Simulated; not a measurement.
# Y_Sr in SrO (Fm-3m), charge −1

Aim: the structure, spin and electronic states of Y_Sr in SrO (Fm-3m) with charge −1. The model is a cell of 54 host atoms with 1 Sr taken out and 1 Y put in.

Calculated with an electronic-structure code; plane-wave PAW DFT, r2SCAN; relaxation and single points of a defect supercell at fixed charge in a uniform background.

## Step 1: The structure

The cell holds 54 atoms: 26 Sr, 27 O and 1 Y. Its edges and angles: a = 10.947 Å, b = 10.947 Å, c = 10.947 Å, α = 60.0°, β = 60.0°, γ = 60.0°. It derives from SrO (space group Fm-3m). Nearest the centre at fractional (0.500, 0.500, 0.500): Y27 at 0.00 Å, O30 at 2.58 Å, O34 at 2.58 Å, O46 at 2.58 Å, O36 at 2.58 Å, O52 at 2.58 Å, O48 at 2.58 Å, Sr45 at 3.65 Å. The cell carries charge −1.

Screening for the image-charge correction: ε∞ = 3.86, ε0 = 21.43, computed on the host (DFPT, PBEsol, on the r2SCAN cell), and a cell off the functional's own equilibrium shifts the ionic part.

The cell's shortest repeat is 10.9 Å.

The total moment is held at 2 μB.

## Step 2: Relaxing the atoms, r2SCAN

Random displacements of about 0.05 Å break the site symmetry at the start, so that the relaxation can reach a distorted minimum if there is one. Forces are taken at one point at (¼, ¼, ¼). The cell holds 1 electron more than the neutral one, with a uniform background that keeps it neutral on the whole. The moment is locked at 2 μB to get this spin state; other moments, where tried, are runs of their own.

File qm1_M2.relax/input.yaml:

```yaml
crystal:
  lattice:
    - [0.0, 7.74040792, 7.74040792]
    - [7.74040792, 0.0, 7.74040792]
    - [7.74040792, 7.74040792, 0.0]
  atoms:
    - { symbol: Sr, position: [0.16666667, 0.16666667, 0.16666667] }
    - { symbol: O, position: [0.0, 0.0, 0.0] }
    - { symbol: Sr, position: [0.16666667, 0.16666667, 0.5] }
    - { symbol: O, position: [0.0, 0.0, 0.33333333] }
    - { symbol: Sr, position: [0.16666667, 0.16666667, 0.83333333] }
    - { symbol: O, position: [0.0, 0.0, 0.66666667] }
    - { symbol: Sr, position: [0.16666667, 0.5, 0.16666667] }
    - { symbol: O, position: [0.0, 0.33333333, 0.0] }
    - { symbol: Sr, position: [0.16666667, 0.5, 0.5] }
    - { symbol: O, position: [0.0, 0.33333333, 0.33333333] }
    - { symbol: Sr, position: [0.16666667, 0.5, 0.83333333] }
    - { symbol: O, position: [0.0, 0.33333333, 0.66666667] }
    - { symbol: Sr, position: [0.16666667, 0.83333333, 0.16666667] }
    - { symbol: O, position: [0.0, 0.66666667, 0.0] }
    - { symbol: Sr, position: [0.16666667, 0.83333333, 0.5] }
    - { symbol: O, position: [0.0, 0.66666667, 0.33333333] }
    - { symbol: Sr, position: [0.16666667, 0.83333333, 0.83333333] }
    - { symbol: O, position: [0.0, 0.66666667, 0.66666667] }
    - { symbol: Sr, position: [0.5, 0.16666667, 0.16666667] }
    - { symbol: O, position: [0.33333333, 0.0, 0.0] }
    - { symbol: Sr, position: [0.5, 0.16666667, 0.5] }
    - { symbol: O, position: [0.33333333, 0.0, 0.33333333] }
    - { symbol: Sr, position: [0.5, 0.16666667, 0.83333333] }
    - { symbol: O, position: [0.33333333, 0.0, 0.66666667] }
    - { symbol: Sr, position: [0.5, 0.5, 0.16666667] }
    - { symbol: O, position: [0.33333333, 0.33333333, 0.0] }
    - { symbol: "Y", position: [0.5, 0.5, 0.5] }
    - { symbol: O, position: [0.33333333, 0.33333333, 0.33333333] }
    - { symbol: Sr, position: [0.5, 0.5, 0.83333333] }
    - { symbol: O, position: [0.33333333, 0.33333333, 0.66666667] }
    - { symbol: Sr, position: [0.5, 0.83333333, 0.16666667] }
    - { symbol: O, position: [0.33333333, 0.66666667, 0.0] }
    - { symbol: Sr, position: [0.5, 0.83333333, 0.5] }
    - { symbol: O, position: [0.33333333, 0.66666667, 0.33333333] }
    - { symbol: Sr, position: [0.5, 0.83333333, 0.83333333] }
    - { symbol: O, position: [0.33333333, 0.66666667, 0.66666667] }
    - { symbol: Sr, position: [0.83333333, 0.16666667, 0.16666667] }
    - { symbol: O, position: [0.66666667, 0.0, 0.0] }
    - { symbol: Sr, position: [0.83333333, 0.16666667, 0.5] }
    - { symbol: O, position: [0.66666667, 0.0, 0.33333333] }
    - { symbol: Sr, position: [0.83333333, 0.16666667, 0.83333333] }
    - { symbol: O, position: [0.66666667, 0.0, 0.66666667] }
    - { symbol: Sr, position: [0.83333333, 0.5, 0.16666667] }
    - { symbol: O, position: [0.66666667, 0.33333333, 0.0] }
    - { symbol: Sr, position: [0.83333333, 0.5, 0.5] }
    - { symbol: O, position: [0.66666667, 0.33333333, 0.33333333] }
    - { symbol: Sr, position: [0.83333333, 0.5, 0.83333333] }
    - { symbol: O, position: [0.66666667, 0.33333333, 0.66666667] }
    - { symbol: Sr, position: [0.83333333, 0.83333333, 0.16666667] }
    - { symbol: O, position: [0.66666667, 0.66666667, 0.0] }
    - { symbol: Sr, position: [0.83333333, 0.83333333, 0.5] }
    - { symbol: O, position: [0.66666667, 0.66666667, 0.33333333] }
    - { symbol: Sr, position: [0.83333333, 0.83333333, 0.83333333] }
    - { symbol: O, position: [0.66666667, 0.66666667, 0.66666667] }
  host:
    repeats: [3, 3, 3]
    atoms:
      - { symbol: Sr, position: [0.5, 0.5, 0.5] }
      - { symbol: O, position: [0.0, 0.0, 0.0] }
total_charge: -1
basis:
  ecutwfc: 500
  xc_grid: 2
hamiltonian:
  xc: r2scan
  pseudopotentials: { kind: paw, paw: { folder: soft_1 } }
kpoints:
  mp_grid: { grid: [1, 1, 1], shift: [0.25, 0.25, 0.25] }
magnetization:
  spin_polarized: true
  initial_magnetization: 2
  spin_locking: { lock_magnetization: hard }
scf:
  occupations: { method: fixed }
  max_iter: 100
output:
  forces: true
  charged_corrections:
    epsilon: 3.86
    static_epsilon: 21.43
    defect_position: [0.5, 0.5, 0.5]
relax:
  f_tol: 0.02
  max_steps: 80
  random_displacement: { amplitude: 0.05, seed: 5047 }
checkpoint:
  write: "../qm1_M2.relax.run"
  compress: false
  write_wavefunctions: true
  write_every: 100000
```

The run is started by

```bash
$ dft run input.yaml --threads 4 --pin off --max-ram 15073MiB --backend cpu --events-out ev --progress --plain --runs-dir out
```

Numbers of over 12 decimals in the logs are rounded to 6 here.

Log:

```text
[... repeated set-up lines and file paths are left out, and long positions are rounded to six places ...]
Warning: This run holds its total moment fixed (magnetization.spin_locking.lock_magnetization: hard) and mixes its density by anderson or broyden (scf.mixing.algorithm, typed or taken by auto). [...]
Engine: dft, x86_64-unknown-linux-gnu
Pseudopotentials: kind: paw
Pseudopotential: Sr, paw, valence charge 10, recommended cutoff 500 eV (meta_gga), soft_1/Sr.paw
Pseudopotential: O, paw, valence charge 6, recommended cutoff 500 eV (meta_gga), soft_1/O.paw
Pseudopotential: Y, paw, valence charge 11, recommended cutoff 500 eV (meta_gga), soft_1/Y.paw
Functional definition: r2SCAN
  parameter k0 = 0.174
  parameter k1 = 0.065
  parameter a1 = 4.9479
  exchange = r2scan_x(k0 = k0, k1 = k1, a1 = a1)
  correlation = r2scan_c
Crystal: 54 atoms, lattice volume = 927.516 Å³
Basis set: ecut = 500 eV, 23505 PW (Γ), exchange–correlation on 160×160×160 points (8 copies of the dense FFT grid, shifted against one another)
Bands: 272, of which v1, the nominal top of the filled ones, is band 217 counted from 1 (216 counted from 0)
Symmetry: 1 space group operations
k-points: 1
Non-local potential: Sr, projectors of the file, l = 0: 3, l = 1: 2, l = 2: 2
Non-local potential: O, projectors of the file, l = 0: 2, l = 1: 2, l = 2: 1
Non-local potential: Y, projectors of the file, l = 0: 3, l = 1: 2, l = 2: 2, l = 3: 1
PAW form: soft (Blöchl's): semilocal exchange-correlation on the pseudo side does not see the compensation charge
PAW frozen core: Sr, regenerated for the run's functional (the file was generated under x = pbe(κ = 0.804, μ = 0.219515), c = pbe(β = 0.066725))
PAW frozen core: O, regenerated for the run's functional (the file was generated under x = pbe(κ = 0.804, μ = 0.219515), c = pbe(β = 0.066725))
PAW frozen core: Y, regenerated for the run's functional (the file was generated under x = pbe(κ = 0.804, μ = 0.219515), c = pbe(β = 0.066725))
PAW one-centre angular grid: Sr, 302 points (default); XC on 160 Gauss nodes
PAW one-centre angular grid: O, 302 points (default); XC on 160 Gauss nodes
PAW one-centre angular grid: Y, 590 points (default); XC on 160 Gauss nodes
Initial density: superposition of atomic densities (chi_scale 0.1, normalization cell, long waves kept (reshape's long-wave potential 0.07 eV rms))
Starting moments: Σ|m| = 2 μB on 54 of 54 sites
Initial wavefunctions: pseudopotential atomic-orbital guess
Functional: x = r2scan, c = r2scan; τ floored in thin density (d = 2e-4 eV/Å³)
SCF iter   1: F=—  HF=-111724.106791 eV  |F-HF|=—  |Δ(HF+E_count)|=         —  Δρ=4.02e-2 (↑4.02e-2 ↓3.87e-2)  dr2=4.72e1  dr2_τ=4.77e-1  dr2_m=3.00e-2  M=2.000 μB ∫|m|=2.005 μB  β_m=1.20  ethr=3.10e-3  ⟨swp⟩=14.5  Hψ=2905  notcnv=0  defer=102
preconditioner: auto → Resta (q_TF=auto, 2.404 Å⁻¹)  ε∞=3.2  [insulator: Δε(μ)=0.008 eV  Ē_g=15.773 eV  n_scr=228 (ndim 8)  ℏωp=23.6 eV  f_vac=0.000  ε∞_Penn≈3.2]
spin=Collinear: Resta preconditioning applied to the charge; magnetization (m = ρ↑ − ρ↓) channel mixes plain (no charge-response kernel on spin).
SCF iter   2: F=—  HF=-111720.485981 eV  |F-HF|=—  |Δ(HF+E_count)|=    3.62e0  Δρ=1.56e-2 (↑1.56e-2 ↓1.56e-2)  dr2=9.34e0  dr2_τ=1.91e-1  dr2_m=3.89e-3  M=2.000 μB ∫|m|=2.115 μB  β_m=1.20  ethr=3.10e-3  ⟨swp⟩=6.0  Hψ=1167  notcnv=0  defer=102  κ⁻¹=1.0e0(r=1)
SCF iter   3: F=—  HF=-111720.985704 eV  |F-HF|=—  |Δ(HF+E_count)|=   5.00e-1  Δρ=9.95e-3 (↑9.95e-3 ↓9.72e-3)  dr2=4.07e0  dr2_τ=3.65e-2  dr2_m=7.85e-3  M=2.000 μB ∫|m|=2.195 μB  β_m=1.20  ethr=2.15e-3  ⟨swp⟩=5.5  Hψ=627  notcnv=0  defer=102  κ⁻¹=4.3e-2(r=2)
SCF iter   4: F=—  HF=-111722.259708 eV  |F-HF|=—  |Δ(HF+E_count)|=    1.27e0  Δρ=5.18e-3 (↑5.09e-3 ↓5.18e-3)  dr2=1.35e0  dr2_τ=7.94e-3  dr2_m=9.08e-4  M=2.000 μB ∫|m|=2.215 μB  β_m=1.20  ethr=9.39e-4  ⟨swp⟩=5.0  Hψ=886  notcnv=0  defer=105  κ⁻¹=7.5e-3(r=3)
SCF iter   5: F=—  HF=-111722.440911 eV  |F-HF|=—  |Δ(HF+E_count)|=   1.81e-1  Δρ=2.71e-3 (↑2.71e-3 ↓2.43e-3)  dr2=1.68e-1  dr2_τ=6.95e-3  dr2_m=1.39e-2  M=2.000 μB ∫|m|=2.228 μB  β_m=1.20  ethr=3.10e-4  ⟨swp⟩=6.5  Hψ=1028  notcnv=0  defer=105  κ⁻¹=5.0e-3(r=4)
SCF iter   6: F=—  HF=-111722.510497 eV  |F-HF|=—  |Δ(HF+E_count)|=   6.96e-2  Δρ=1.70e-3 (↑1.70e-3 ↓1.37e-3)  dr2=1.16e-1  dr2_τ=1.40e-3  dr2_m=1.99e-3  M=2.000 μB ∫|m|=2.260 μB  β_m=1.20  ethr=3.87e-5  ⟨swp⟩=7.5  Hψ=911  notcnv=0  defer=106  κ⁻¹=6.9e-4(r=5)
SCF iter   7: F=—  HF=-111722.511936 eV  |F-HF|=—  |Δ(HF+E_count)|=   1.44e-3  Δρ=9.52e-4 (↑9.52e-4 ↓9.13e-4)  dr2=2.40e-2  dr2_τ=3.99e-4  dr2_m=1.72e-4  M=2.000 μB ∫|m|=2.260 μB  β_m=1.20  ethr=2.67e-5  ⟨swp⟩=8.0  Hψ=914  notcnv=0  defer=106  κ⁻¹=2.2e-4(r=6)
SCF iter   8: F=—  HF=-111722.523128 eV  |F-HF|=—  |Δ(HF+E_count)|=   1.12e-2  Δρ=5.58e-4 (↑5.58e-4 ↓3.45e-4)  dr2=1.42e-2  dr2_τ=1.71e-4  dr2_m=6.08e-4  M=2.000 μB ∫|m|=2.254 μB  β_m=1.20  ethr=5.53e-6  ⟨swp⟩=5.5  Hψ=904  notcnv=0  defer=106  κ⁻¹=6.6e-5(r=7)
SCF iter   9: F=—  HF=-111722.523100 eV  |F-HF|=—  |Δ(HF+E_count)|=   2.78e-5  Δρ=1.81e-4 (↑1.60e-4 ↓1.81e-4)  dr2=9.69e-4  dr2_τ=1.08e-5  dr2_m=6.47e-6  M=2.000 μB ∫|m|=2.249 μB  β_m=1.20  ethr=3.28e-6  ⟨swp⟩=6.5  Hψ=905  notcnv=0  defer=106  κ⁻¹=1.6e-5(r=8)
SCF iter  10: F=—  HF=-111722.525112 eV  |F-HF|=—  |Δ(HF+E_count)|=   2.01e-3  Δρ=1.01e-4 (↑9.23e-5 ↓1.01e-4)  dr2=2.87e-4  dr2_τ=4.12e-6  dr2_m=2.40e-6  M=2.000 μB ∫|m|=2.247 μB  β_m=1.20  ethr=2.23e-7  ⟨swp⟩=3.0  Hψ=985  notcnv=0  defer=106  κ⁻¹=5.0e-5(r=8)
SCF iter  11: F=—  HF=-111722.525219 eV  |F-HF|=—  |Δ(HF+E_count)|=   1.07e-4  Δρ=3.74e-5 (↑3.74e-5 ↓3.30e-5)  dr2=3.87e-5  dr2_τ=5.58e-7  dr2_m=5.99e-7  M=2.000 μB ∫|m|=2.246 μB  β_m=1.20  ethr=6.61e-8  ⟨swp⟩=3.0  Hψ=856  notcnv=0  defer=106  κ⁻¹=1.2e-5(r=8)
SCF iter  12: F=—  HF=-111722.525225 eV  |F-HF|=—  |Δ(HF+E_count)|=   5.53e-6  Δρ=2.50e-5 (↑2.50e-5 ↓2.14e-5)  dr2=1.78e-5  dr2_τ=1.47e-7  dr2_m=1.47e-7  M=2.000 μB ∫|m|=2.246 μB  β_m=1.20  ethr=2.30e-9  ⟨swp⟩=6.0  Hψ=1592  notcnv=0  κ⁻¹=2.6e-6(r=8)
SCF iter  13: F=—  HF=-111722.525230 eV  |F-HF|=—  |Δ(HF+E_count)|=   5.78e-6  Δρ=1.46e-5 (↑1.46e-5 ↓1.16e-5)  dr2=7.31e-6  dr2_τ=3.66e-8  dr2_m=1.74e-7  M=2.000 μB ∫|m|=2.246 μB  β_m=1.20  ethr=2.30e-9  ⟨swp⟩=5.5  Hψ=1511  notcnv=0  κ⁻¹=8.4e-6(r=8)
SCF iter  14: F=—  HF=-111722.525231 eV  |F-HF|=—  |Δ(HF+E_count)|=   1.06e-6  Δρ=1.23e-5 (↑1.23e-5 ↓9.12e-6)  dr2=5.20e-6  dr2_τ=2.16e-8  dr2_m=8.56e-8  M=2.000 μB ∫|m|=2.245 μB  β_m=1.20  ethr=1.68e-9  ⟨swp⟩=5.0  Hψ=1424  notcnv=0  κ⁻¹=2.4e-6(r=8)
[...]
SCF iter   2: F=—  HF=-111723.551100 eV  |F-HF|=—  |Δ(HF+E_count)|=   1.16e-3  Δρ=1.08e-4 (↑1.07e-4 ↓1.08e-4)  dr2=3.38e-4  dr2_τ=5.56e-6  dr2_m=1.13e-7  M=2.000 μB ∫|m|=2.297 μB  β_m=1.20  ethr=2.37e-7  ⟨swp⟩=2.0  Hψ=1005  notcnv=0  defer=105  κ⁻¹=1.0e0(r=1)
SCF iter   3: F=—  HF=-111723.551052 eV  |F-HF|=—  |Δ(HF+E_count)|=   4.71e-5  Δρ=6.24e-5 (↑6.24e-5 ↓6.24e-5)  dr2=1.03e-4  dr2_τ=1.61e-6  dr2_m=2.24e-8  M=2.000 μB ∫|m|=2.297 μB  β_m=1.20  ethr=7.80e-8  ⟨swp⟩=2.5  Hψ=769  notcnv=0  defer=102  κ⁻¹=2.6e-2(r=2)
SCF iter   4: F=—  HF=-111723.551043 eV  |F-HF|=—  |Δ(HF+E_count)|=   9.48e-6  Δρ=1.97e-5 (↑1.97e-5 ↓1.96e-5)  dr2=1.00e-5  dr2_τ=2.07e-7  dr2_m=4.99e-9  M=2.000 μB ∫|m|=2.297 μB  β_m=1.20  ethr=2.37e-8  ⟨swp⟩=2.0  Hψ=769  notcnv=0  defer=97  κ⁻¹=1.5e-3(r=3)
SCF iter   5: F=—  HF=-111723.552772 eV  |F-HF|=—  |Δ(HF+E_count)|=   1.73e-3  Δρ=9.86e-6 (↑9.82e-6 ↓9.86e-6)  dr2=3.25e-6  dr2_τ=4.16e-8  dr2_m=2.28e-9  M=2.000 μB ∫|m|=2.297 μB  β_m=1.20  ethr=2.31e-9  ⟨swp⟩=2.5  Hψ=606  notcnv=0  defer=95  κ⁻¹=2.5e-4(r=4)
SCF iter   6: F=—  HF=-111723.552773 eV  |F-HF|=—  |Δ(HF+E_count)|=   4.54e-7  Δρ=2.87e-6 (↑2.67e-6 ↓2.87e-6)  dr2=2.53e-7  dr2_τ=4.28e-9  dr2_m=5.20e-9  M=2.000 μB ∫|m|=2.297 μB  β_m=1.20  ethr=7.49e-10  ⟨swp⟩=2.0  Hψ=795  notcnv=0  defer=95  κ⁻¹=3.3e-5(r=5)
SCF iter   7: F=-111723.552773 eV  HF=-111723.552773 eV  |F-HF|=6.87e-9  |Δ(HF+E_count)|=   4.17e-8  Δρ=1.76e-6 (↑1.76e-6 ↓1.73e-6)  dr2=7.66e-8  dr2_τ=1.48e-9  dr2_m=2.90e-10  M=2.000 μB ∫|m|=2.297 μB  ethr=2.30e-11  ⟨swp⟩=4.5  Hψ=1588  notcnv=0
SCF 6 converged in 7 iterations: F = -111723.552773 eV  dr2 = 7.66e-8
relax step   6: F+E_penalty+E_count = -111723.55277267 eV  Δ(F+E_penalty+E_count) = -1.905e-4 eV  max|allowed force component| = 1.577e-2 eV/Å  Δτ_max = 0.0057 Å  (7 SCF iters, accepted)
NSCF: frozen V_eff on 1 k-points
the band table was solved once a step of the walk had ended and its energy, with any forces and stress, was formed, with the checks that follow a solve (2842 applications of the Hamiltonian). They found nothing against the state; [...]
iter 1 solved again at ethr=1.77e-11 eV; its pass at ethr=3.10e-3 eV (dr2=7.67e-8 eV) is discarded
SCF iter   1: F=—  HF=-111723.552773 eV  |F-HF|=—  |Δ(HF+E_count)|=         —  Δρ=1.76e-6 (↑1.76e-6 ↓1.73e-6)  dr2=7.66e-8  dr2_τ=1.49e-9  dr2_m=2.90e-10  M=2.000 μB ∫|m|=2.297 μB  β_m=1.20  ethr=1.77e-11  ⟨swp⟩=1.0  Hψ=1510  notcnv=0
SCF iter   2: F=-111723.552773 eV  HF=-111723.552773 eV  |F-HF|=9.44e-9  |Δ(HF+E_count)|=   8.89e-9  Δρ=1.28e-6 (↑1.27e-6 ↓1.28e-6)  dr2=4.11e-8  dr2_τ=7.61e-10  dr2_m=1.84e-11  M=2.000 μB ∫|m|=2.297 μB  ethr=1.77e-11  ⟨swp⟩=3.0  Hψ=1196  notcnv=0
SCF 7 converged in 2 iterations: F = -111723.552773 eV  dr2 = 4.11e-8
NSCF: frozen V_eff on 1 k-points
the band table was solved once a step of the walk had ended and its energy, with any forces and stress, was formed, with the checks that follow a solve (1917 applications of the Hamiltonian). They found nothing against the state; [...]
SCF converged after 2 iterations
Stability not checked: this state was not tested for a lower state beside it, because the mixer in use, unlike msr1, does not test its closes by its own steps (another_mixer; see scf.mixing.algorithm and scf.lower_state_search)
Magnetization: 2.0000 μB (218.0000 up, 216.0000 down)
Absolute magnetization: 2.2853 μB (∫|ρ↑−ρ↓|, with the PAW one-centre terms)
Spin contamination: 0.0012 ħ² per cell (⟨S²⟩ above its minimum at these occupations)
Per-site moments (μB) at R_I (Å): [(0.014457, 1.062629), (-0.00356187, 1.062989), (0.015634, 1.064080), [... 51 left out ...]
Free energy (F): -111723.552773 eV
Harris-Foulkes:  -111723.552773 eV  (|F-HF|=9.44e-9)
Internal energy: -111723.552773 eV  (E = F + TS)
E sigma→0 (E₀):  -111723.552773 eV
Fermi energy:    11.647647 (↑ 11.647647, ↓ 7.436775) eV
--- Per-component energies (eV) ---
  E_band       = -1955.144622
  E_kinetic    = 11045.444680
  E_local      = -23967.227220  (includes V_loc(G=0)·N_el)
  E_nonlocal   = 7462.842893
  E_hartree    = 6477.353668
  E_xc         = -6444.527240
  E_vxc        = -7516.714289  (∫ρ·V_xc dr)
  E_paw        = -77778.426731  (= ΣΔE_a)
  E_vpaw       = -2364.928957  (= ΣTr[D̂ρ^β])
  E_aug_tail   = 0.007322  (compensation charges beyond the density's cutoff)
  E_vtau       = 430.724689  (kinetic-family band-sum trace: ∫τ·v_τ [+ j·A + Jᵃ·Aᵃ] dr)
  E_ewald      = -28514.206840
  E_core_change = -4.813304  (= ΣΔE_core)
  E_smearing   = -0.000000  (= −TS)
  E_closure    = -0.000000  (closes the sum)
  E_deformation_potential = -18.573027  (in the stress; not in F)
  Σ components = -111723.552773   (vs F -111723.552773, Δ=0.00e0)
--- Forces (eV/Å), atoms counted from 1 ---
  atom   1  Sr     0.00450577     0.00351484     0.00555142
  atom   2  O      0.00083514     0.00091628     0.00067964
  [... 6 atoms left out ...]
  atom   9  Sr     0.01306695    -0.00706002    -0.00633128
  [... 1 atom left out ...]
  atom  11  Sr     0.00063499     0.00079353    -0.00487446
  [... 3 atoms left out ...]
  atom  15  Sr     0.00191300    -0.00524999    -0.00192306
  [... 11 atoms left out ...]
  atom  27  Y     -0.00275252     0.00038000    -0.00024721
  [... 2 atoms left out ...]
  atom  30  O     -0.00472190    -0.00377706     0.00297023
  [... 3 atoms left out ...]
  atom  34  O     -0.00384498     0.00270483    -0.00329171
  [... 1 atom left out ...]
  atom  36  O     -0.00100611     0.00402941     0.00513860
  [... 9 atoms left out ...]
  atom  46  O      0.00175588    -0.00527406    -0.00566580
  [... 1 atom left out ...]
  atom  48  O      0.00399424    -0.00272753     0.00403349
  [... 3 atoms left out ...]
  atom  52  O      0.00509570     0.00394620    -0.00315130
  [... 2 atoms left out ...]
  max |Σ_I F_I| component: 1.69e-4 eV/Å
--- Charged-cell corrections in eV (Makov–Payne, q = -1.000 e, ε = 21.430) ---
  F (periodic)     = -111723.552773  (uncorrected; the corrections below are reported, never added to it)
  E_corr1          = +0.099502  (monopole, q²α_M/2εL)
  F Makov-Payne    = -111723.453271  (F + E_corr1; no measured alignment; for a localised charge, not one spread in a band: unchecked)
  no potential alignment in this run, which stands beside a crystal: run the host's input off dft write-host-input, and read the two finished runs by dft place-levels (neither reads a slab, a wire or a sheet, whose cell leaves a vacuum)
--- Band table (eV) ---
  k-point 0 ↑: bands = ["-33.6204", "-25.9115", "-25.8617", "-25.8587", [... 264 left out ...] "15.4111", "15.5001", "15.7823", "15.8037"]
  k-point 0 ↓: bands = ["-33.5712", "-25.8851", "-25.8355", "-25.8323", [... 264 left out ...] "15.4669", "15.5562", "15.8369", "15.8834"]
--- Relaxed structure (6 steps of the walk, 6 accepted, 0 SCFs on fresh bases) ---
  F+E_penalty+E_count = -111723.55277267 eV   max|allowed force component| = 1.577e-2 eV/Å
  atoms:
    - { symbol: Sr, position: [0.166866, 0.166652, 0.166997] }
    - { symbol: O, position: [5.49601534220386e-5, -0.000150, 0.000152] }
    [... 6 atoms left out ...]
    - { symbol: Sr, position: [0.166647, 0.500300, 0.500627] }
    [... 1 atom left out ...]
    - { symbol: Sr, position: [0.167286, 0.499880, 0.832959] }
    [... 3 atoms left out ...]
    - { symbol: Sr, position: [0.167320, 0.832649, 0.500178] }
    [... 11 atoms left out ...]
    - { symbol: Y, position: [0.500055, 0.499874, 0.500196] }
    [... 2 atoms left out ...]
    - { symbol: O, position: [0.346638, 0.346445, 0.653219] }
    [... 3 atoms left out ...]
    - { symbol: O, position: [0.346648, 0.652882, 0.346775] }
    [... 1 atom left out ...]
    - { symbol: O, position: [0.347032, 0.653268, 0.653604] }
    [... 9 atoms left out ...]
    - { symbol: O, position: [0.653108, 0.346449, 0.346771] }
    [... 1 atom left out ...]
    - { symbol: O, position: [0.653477, 0.346843, 0.653617] }
    [... 3 atoms left out ...]
    - { symbol: O, position: [0.653487, 0.653294, 0.347147] }
    [... 2 atoms left out ...]
```

It took 4.4 min on 4 threads of Intel Xeon Platinum 8375C at 2.90GHz (Ice Lake), shared host; peak memory 4 GiB; 17 min of CPU time.

Relaxation path:

| step | energy less that of the first step (eV) | largest force component (eV/Å) |
| --- | --- | --- |
| 1 | 0.0000 | 0.8983 |
| 2 | -0.5221 | 0.6347 |
| 3 | -0.9914 | 0.2199 |
| 4 | -1.0249 | 0.0522 |
| 5 | -1.0273 | 0.0216 |
| 6 | -1.0275 | 0.0158 |

The atoms that moved most (Å, from the sites as typed, ahead of the random displacement):

| atom | dx | dy | dz | length |
| --- | --- | --- | --- | --- |
| O34 | -0.003 | 0.205 | -0.003 | 0.205 |
| O46 | 0.205 | -0.003 | -0.003 | 0.205 |
| O36 | -0.205 | 0.003 | 0.003 | 0.205 |
| O30 | -0.003 | -0.003 | 0.205 | 0.205 |
| O48 | 0.003 | -0.205 | 0.003 | 0.205 |
| O52 | 0.003 | 0.003 | -0.205 | 0.205 |
| O8 | -0.006 | 0.006 | -0.006 | 0.011 |
| O4 | -0.006 | -0.006 | 0.006 | 0.011 |

The largest force component ends at 0.0158 eV/Å, within the tolerance of 0.02 eV/Å. The energy fell by 1.03 eV, counted from the randomly displaced start.

Neighbours of Y27 at the end:

| atom | distance (Å) |
| --- | --- |
| O36 | 2.375 |
| O34 | 2.375 |
| O48 | 2.375 |
| O30 | 2.375 |
| O46 | 2.375 |
| O52 | 2.375 |
| Sr15 | 3.643 |
| Sr11 | 3.643 |
| Sr31 | 3.643 |
| Sr39 | 3.643 |
| Sr43 | 3.643 |
| Sr23 | 3.643 |
| Sr9 | 3.645 |
| Sr33 | 3.645 |
| Sr45 | 3.645 |
| Sr29 | 3.645 |

(Part 1 of 2 ends here.)

[Logs are printed without paths, hosts, clocks, repeated set-up lines and the standing remarks that a program may print on its own settings, such as how far it seeks lower states.]

[Hosts, paths, dates, database ids (printed as entryN), source tags and the programs' standing remarks are cut or masked in the printed files.]

[A defect's name tells the site on which it was built; relaxed atoms can leave that site.]

[For some hosts the program warned that the k-mesh of the response run may be too coarse for force constants and the static dielectric constant; such warnings are not shown here.]
